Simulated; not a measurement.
# The substitutional impurity Br_O in ZnP2O6 (C2/c) at charge +1, part 2 of 2

How does the lattice of ZnP2O6 (C2/c) respond to Br_O at charge +1, and which states lie at the filling edge? The model is a cell of 72 host atoms with 1 O taken out and 1 Br put in.

Plane-wave PAW DFT, PBEsol; relaxation and single points of a defect supercell at fixed charge in a uniform background.

So far: The structure; Geometry, PBEsol.

## 3. Levels and charges at this geometry

Level of this step: plane-wave PAW DFT, PBEsol; single point of a charged defect supercell on the structure relaxed with PBEsol.

The relaxed structure is kept and the sampling changed to a 2×2×2 shifted mesh. This run also reports how far each state near the gap is spread.

The sampling is now a 2×2×2 shifted mesh.

The input, qp1.point/input.yaml:

```yaml
crystal:
  checkpoint: "../qp1.relax.run"
  host: checkpoint
total_charge: 1
basis:
  ecutwfc: 420
  xc_grid: 2
hamiltonian:
  xc: pbesol
kpoints:
  mp_grid: { grid: [2, 2, 2], shift: [0.5, 0.5, 0.5] }
scf:
  occupations: { method: fermi_dirac, width: 0.01 }
  max_iter: 60
output:
  forces: true
  eigenvalues: true
  charged_corrections:
    epsilon: [2.92, 3.0, 2.95]
    static_epsilon: [[6.07, 0.0, -0.33], [0.0, 7.97, 0.0], [-0.33, 0.0, 7.91]]
    defect_position: [0.479477, 0.676018, 0.447377]
  eigenstates: { localisation: true }
  populations: true
  band_densities: [{ bands: [v1, v1] }, { bands: [c1, c1] }]
  write_density: true
  write_potential: true
  volumetric_format: npy
checkpoint:
  read: "../qp1.relax.run"
  write: "../qp1.point.run"
  compress: false
  write_wavefunctions: false
  write_every: 100000
```

Run with:

```console
dft run input.yaml --threads 4 --pin off --max-ram 7536MiB --backend cpu --events-out ev --progress --plain --runs-dir out
```

Numbers of over 12 decimals in the logs are rounded to 6 here.

The log of the run:

```text
[...]
crystal.checkpoint: the structure is that of <dir>, a `relax` run, at its step 12: its result, under pbesol at a charge of 1 e; 72 atoms read, 0 with a starting moment; crystal.structure_sha256 for this input is
[...]
Crystal: 72 atoms, lattice volume = 823.122 Å³
Basis set: ecut = 420 eV, 16069 PW (Γ), exchange–correlation on 144×128×180 points (8 copies of the dense FFT grid, shifted against one another)
Bands: 304, of which v1, the nominal top of the filled ones, is band 232 counted from 1 (231 counted from 0)
Symmetry: 1 space group operations
[...]
k-points: 4 of 8 (time reversal used)
[...]
Stability of the state it starts from, as read at its close in the unpolarized treatment: not read negative (Ritz values of 1 − χ₀K, real part plus size of imaginary part, from 1.1 to 1.4, by its mixing steps under no symmetry)
[...]
iter 1 solved again at ethr=4.27e-7 eV; its pass at ethr=3.10e-3 eV (dr2=1.98e-3 eV) is discarded
[...]
SCF iter   5: F=-67216.795297 eV  HF=-67216.795297 eV  |F-HF|=4.63e-9  |Δ(HF+E_count)|=   1.27e-7  Δρ=3.11e-6  dr2=7.22e-8  ethr=2.16e-11  ⟨swp⟩=14.0  Hψ=10076  notcnv=0
SCF 1 converged in 5 iterations: F = -67216.795297 eV  dr2 = 7.22e-8
[...]
SCF converged after 5 iterations
Free energy (F): -67216.795297 eV
[...]
Internal energy: -67216.795297 eV  (E = F + TS)
E sigma→0 (E₀):  -67216.795297 eV
Fermi energy:    7.133579 eV
[...]
--- Forces (eV/Å), atoms counted from 1 ---
  atom   1  Zn     0.00286470    -0.00136940     0.00303230
  atom   2  Zn    -0.00691281    -0.00107524     0.00307274
  atom   3  Zn    -0.00795044    -0.00209357    -0.00483121
  [... 2 atoms left out ...]
  atom   6  Zn    -0.00722864     0.00209006    -0.00598222
  [... 6 atoms left out ...]
  atom  13  P     -0.02140169     0.00018818     0.00011402
  [... 14 atoms left out ...]
  atom  28  O      0.00055456     0.00224038     0.00213452
  [... 16 atoms left out ...]
  atom  45  Br     0.00169164     0.00681304     0.00940707
  [... 5 atoms left out ...]
  atom  51  O      0.00355788     0.00474725     0.00044305
  [... 10 atoms left out ...]
  atom  62  O      0.00715780     0.00401374     0.00309739
  [... 5 atoms left out ...]
  atom  68  O      0.00636250    -0.00189223     0.00130084
  [... 1 atom left out ...]
  atom  70  O     -0.00008108    -0.00235467    -0.00113187
  atom  71  O     -0.00013562    -0.00887580    -0.00929704
  [... 1 atom left out ...]
  max |Σ_I F_I| component: 3.81e-5 eV/Å
--- Charged-cell corrections in eV (Makov–Payne, q = +1.000 e, ε = [2.920, 3.000, 2.950] of the electrons, [[6.070, 0.000, -0.330], [0.000, 7.970, 0.000], [-0.330, 0.000, 7.910]] with the ions) ---
[...]
F Makov-Payne    = n/a  (the rows are of the electrons' constant alone; dft place-levels tells what screens the charge)
[...]
--- Band table (eV) ---
[...]
[... further k-points left out ...]
--- Löwdin populations: 72 sites ---
  site symbol       q [e]
     0     Zn     10.4746
     1     Zn     10.4773
     2     Zn     10.4921
  [... 2 atoms left out ...]
     5     Zn     10.5069
  [... 6 atoms left out ...]
    12      P      3.0689
  [... 14 atoms left out ...]
    27      O      6.8771
  [... 16 atoms left out ...]
    44     Br      6.9567
  [... 5 atoms left out ...]
    50      O      6.6997
  [... 10 atoms left out ...]
    61      O      6.7005
  [... 5 atoms left out ...]
    67      O      6.8839
  [... 1 atom left out ...]
    69      O      6.8832
    70      O      6.8821
  [... 1 atom left out ...]
  spilling = 0.015241 (of n_electrons = 464.000000)
--- Band densities, each state counted as filled ---
  window                                       electrons  max residual (eV)  cut levels
  bands: [v1, v1]                               2.000000             2.5e-9           0
  bands: [c1, c1]                               2.000000             1.4e-4           0
```

Run time: 98 s. Hardware: 4 threads of Arm Neoverse V1, shared host; peak memory 4.5 GiB.

Under PBEsol at a 2×2×2 shifted mesh the largest force component on this structure is 0.02 eV/Å.

From eigenstates.tsv, first k-point; energies on the run's zero. The participation number counts the atoms that a state is spread over, of 72; bands count from 0.

```csv
spin,band,energy (eV),occupation,participation,largest share on,share
both,226,4.414,2.00,37.6,O26,0.07
both,227,4.456,2.00,40.4,O69,0.05
both,228,4.473,2.00,40.2,O40,0.06
both,229,4.493,2.00,35.9,O46,0.06
both,230,4.569,2.00,28.8,O46,0.07
both,231,4.647,2.00,18.1,Br45,0.15
both,232,9.609,0.00,14.1,Br45,0.17
both,233,9.912,0.00,17.8,Br45,0.17
both,234,10.806,0.00,16.2,Zn6,0.18
both,235,10.950,0.00,33.0,P13,0.10
both,236,11.086,0.00,43.6,Zn3,0.09
```

Under PBEsol at the first k-point of a 2×2×2 shifted mesh, the highest filled state is spread over 18 of 72 atoms, and the lowest empty one, 4.96 eV above it, is spread over 14 of 72 atoms.

Valence electrons by atom (Löwdin), nearest atoms first, with the excess over far atoms of the same element, which can also hold differences between inequivalent host sites (the log counts sites from 0):

```csv
atom,distance from the centre (Å),electrons,excess
Br45,0.73,6.957,-
P13,1.92,3.069,0.246
Zn3,2.36,10.492,0.016
Zn6,2.38,10.507,0.031
O62,2.57,6.701,-0.127
O51,2.67,6.700,-0.128
O68,2.74,6.884,0.057
O70,2.77,6.883,0.056
```

Smooth density of the highest filled band in the ab plane at fractional z = 0.447, through the centre, with atoms of Zn and P and O within 0.45 Å of it.

Ten steps, logarithmic in the rise over the least value, from '_' (0.00 Å⁻³) to '@' (0.16 Å⁻³), each cell a mean:
```
________________--**++..__________....______..::::..______
__......________..--::____________::..______..----..______
__......________________________..::..________....________
____________________________..____________________________
__________________..::::..__....__________________________
__________________::==++==..__..__________________________
________________..==**####++::____________________________
________________..++##@@@@%%==..__________________________
________________..==##@@@@%%**::__________________________
__________________::++##%%##++::______::--..______________
____________________::==++==--..____..++**--______________
____________....::::..__....__________--++::______________
____..______..--++**==..______....____________......______
____::::______::++**==..____..::::..__________::--..______
____....________::==--..____..::::..__________..::..______
______________..--====::______....________________________
________________..::::..__________________________________
..__________________________________________________......
--::________________________________________________::--::
++--..______________________________________________::==++
==::__....::..______________________________________..::--
..__..==##**--____________________________________________
______--##%%++........____________________________________
______..====--..--++==..__________________________________
```
Columns run along a (10.2 Å), rows up along b (9.5 Å). Atoms in or near the plane, at fractional coordinates: Zn at (0.17, 0.07), Zn at (0.70, 0.56), P at (0.44, 0.86), P at (0.94, 0.31), O at (0.37, 0.01), O at (0.86, 0.45), O at (0.35, 0.45), O at (0.98, 0.17), O at (0.10, 0.44), O at (0.61, 0.94).

Smooth density of the lowest empty band in the ab plane at fractional z = 0.447, through the centre, with atoms of Zn and P and O within 0.45 Å of it.

Values in Å⁻³, 13 rows by 16 columns, each cell a mean:
```
0.00 0.00 0.00 0.00 0.00 0.06 0.03 0.01 0.02 0.04 0.01 0.00 0.00 0.00 0.00 0.00
0.00 0.00 0.00 0.00 0.00 0.01 0.07 0.10 0.07 0.11 0.01 0.00 0.00 0.00 0.00 0.00
0.00 0.00 0.00 0.00 0.00 0.01 0.09 0.26 0.15 0.01 0.00 0.00 0.00 0.00 0.00 0.00
0.00 0.00 0.00 0.00 0.00 0.02 0.10 0.09 0.02 0.00 0.00 0.00 0.00 0.00 0.00 0.00
0.00 0.00 0.00 0.00 0.00 0.01 0.04 0.07 0.03 0.00 0.00 0.00 0.00 0.00 0.00 0.00
0.00 0.00 0.00 0.00 0.00 0.01 0.02 0.01 0.00 0.00 0.00 0.00 0.00 0.00 0.00 0.00
0.00 0.00 0.00 0.00 0.00 0.00 0.01 0.01 0.00 0.00 0.00 0.00 0.00 0.00 0.00 0.00
0.00 0.00 0.00 0.00 0.00 0.01 0.00 0.00 0.00 0.00 0.00 0.00 0.00 0.00 0.00 0.00
0.00 0.00 0.00 0.00 0.00 0.00 0.00 0.00 0.00 0.00 0.00 0.00 0.00 0.00 0.00 0.00
0.00 0.00 0.00 0.00 0.00 0.00 0.00 0.00 0.00 0.00 0.00 0.00 0.00 0.00 0.00 0.00
0.00 0.00 0.00 0.00 0.00 0.00 0.00 0.00 0.00 0.00 0.00 0.00 0.00 0.00 0.00 0.00
0.00 0.00 0.00 0.00 0.01 0.00 0.00 0.00 0.00 0.00 0.00 0.00 0.00 0.00 0.00 0.00
0.00 0.00 0.00 0.00 0.01 0.00 0.00 0.00 0.00 0.00 0.00 0.00 0.00 0.00 0.00 0.00
```
Columns run along a (10.2 Å), rows up along b (9.5 Å). Atoms in or near the plane, at fractional coordinates: Zn at (0.17, 0.07), Zn at (0.70, 0.56), P at (0.44, 0.86), P at (0.94, 0.31), O at (0.37, 0.01), O at (0.86, 0.45), O at (0.35, 0.45), O at (0.98, 0.17), O at (0.10, 0.44), O at (0.61, 0.94).

Valence density in the ab plane at fractional z = 0.447, through the centre, with atoms of Zn and P and O within 0.45 Å of it. It is the smooth field of the valence electrons, not physical close to the nuclei.

Ten steps, logarithmic in the rise over the least value, from '0' (0 e/Å³) to '9' (29 e/Å³), each cell a mean:
```
01111111355432124531001232100
01111000234432245653112443100
01110000012320235652112343100
01111000001221223321111222100
01221000001222211100000000000
12332100001222210000000000000
12332100001233210000000000000
01222100012333321000000000000
00010000012333321012210000000
00000000001222210135641000000
00000000000111100148962000000
01110000111000000136852110000
23431001333100001112322232100
35652112454200011111112454322
35553112454200011110002454322
23332111232100001110001233311
22110000010000011221000012222
32000000000000012322100001234
53100000000000012332100001245
64111100000000001221000001357
53223320000000000110000000245
22248851000000000000000000122
00259962122100000000000001100
00125532244321011110000111100
```
Columns run along a (10.2 Å), rows up along b (9.5 Å). Atoms in or near the plane, at fractional coordinates: Zn at (0.17, 0.07), Zn at (0.70, 0.56), P at (0.44, 0.86), P at (0.94, 0.31), O at (0.37, 0.01), O at (0.86, 0.45), O at (0.35, 0.45), O at (0.98, 0.17), O at (0.10, 0.44), O at (0.61, 0.94).

From the caveats of place-levels on the PBEsol run of this state at a 2×2×2 shifted mesh, each cut to its opening words:

- charge +1: it parts from the run at its places by a charge that spreads by about 1.9 Å along one vector (1.2 Å or more is wide), by its potential at epsilon [2.92, 3, [...]
- charge +1: its displacements don't fall off away from the defect: farther atoms stand 0.045 Å off the host's places

## 4. Results

```yaml
charge: +1
total_moment: none, the run has no spin polarisation
energy_gained_in_the_first_finished_relaxation_of_this_state_as_set_up: 18.46 eV, from the randomly displaced start
largest_displacement_from_the_ideal_sites: 0.73 Å
neighbours_of_br45: P 2.15, Zn 2.47, O 2.72, Zn 2.76, O 2.81, O 2.82 Å
move_of_br45_off_its_site: 0.73 Å
highest_filled_state_at_the_first_k_point: spread over 18 of 72 atoms
lowest_empty_state_at_the_first_k_point: 4.96 eV above it, spread over 14 of 72 atoms
```

In words: At charge +1 the cell relaxes by 18.46 eV from its start (a figure that depends in part on that start) in its first finished relaxation; after the last one (PBEsol) atoms stand up to 0.73 Å from the ideal sites; at the first k-point the highest filled state is spread over 18 of 72 atoms and the lowest empty one lies 4.96 eV above it. place-levels (PBEsol) holds charge +1 at 0 μB, and puts (+1/0) at 3.67 eV above the valence top, with a gap of 4.82 eV. The energy fell by 18.457 eV from the randomly displaced start; against the sites as typed, Br45 ends farthest off, by 0.73 Å, once the mean shift is taken out. Br45 ends 0.73 Å from where it was put, so the defect's name tells the start alone. Against a neutral run at the same places, place-levels reads the difference in charge as wide (1.90 Å where it is widest against the cell, wide from 1.20 Å); the carrier so read can be that of either run. Keep in mind: PBEsol makes the gap too small and tends to spread out bound carriers.

[Logs are printed without paths, hosts, clocks, repeated set-up lines and the standing remarks that a program may print on its own settings, such as how far it seeks lower states.]

[Hosts, paths, dates, database ids (printed as entryN), source tags and the programs' standing remarks are cut or masked in the printed files.]

[A defect's name tells the site on which it was built; relaxed atoms can leave that site.]

[For some hosts the program warned that the k-mesh of the response run may be too coarse for force constants and the static dielectric constant; such warnings are not shown here.]
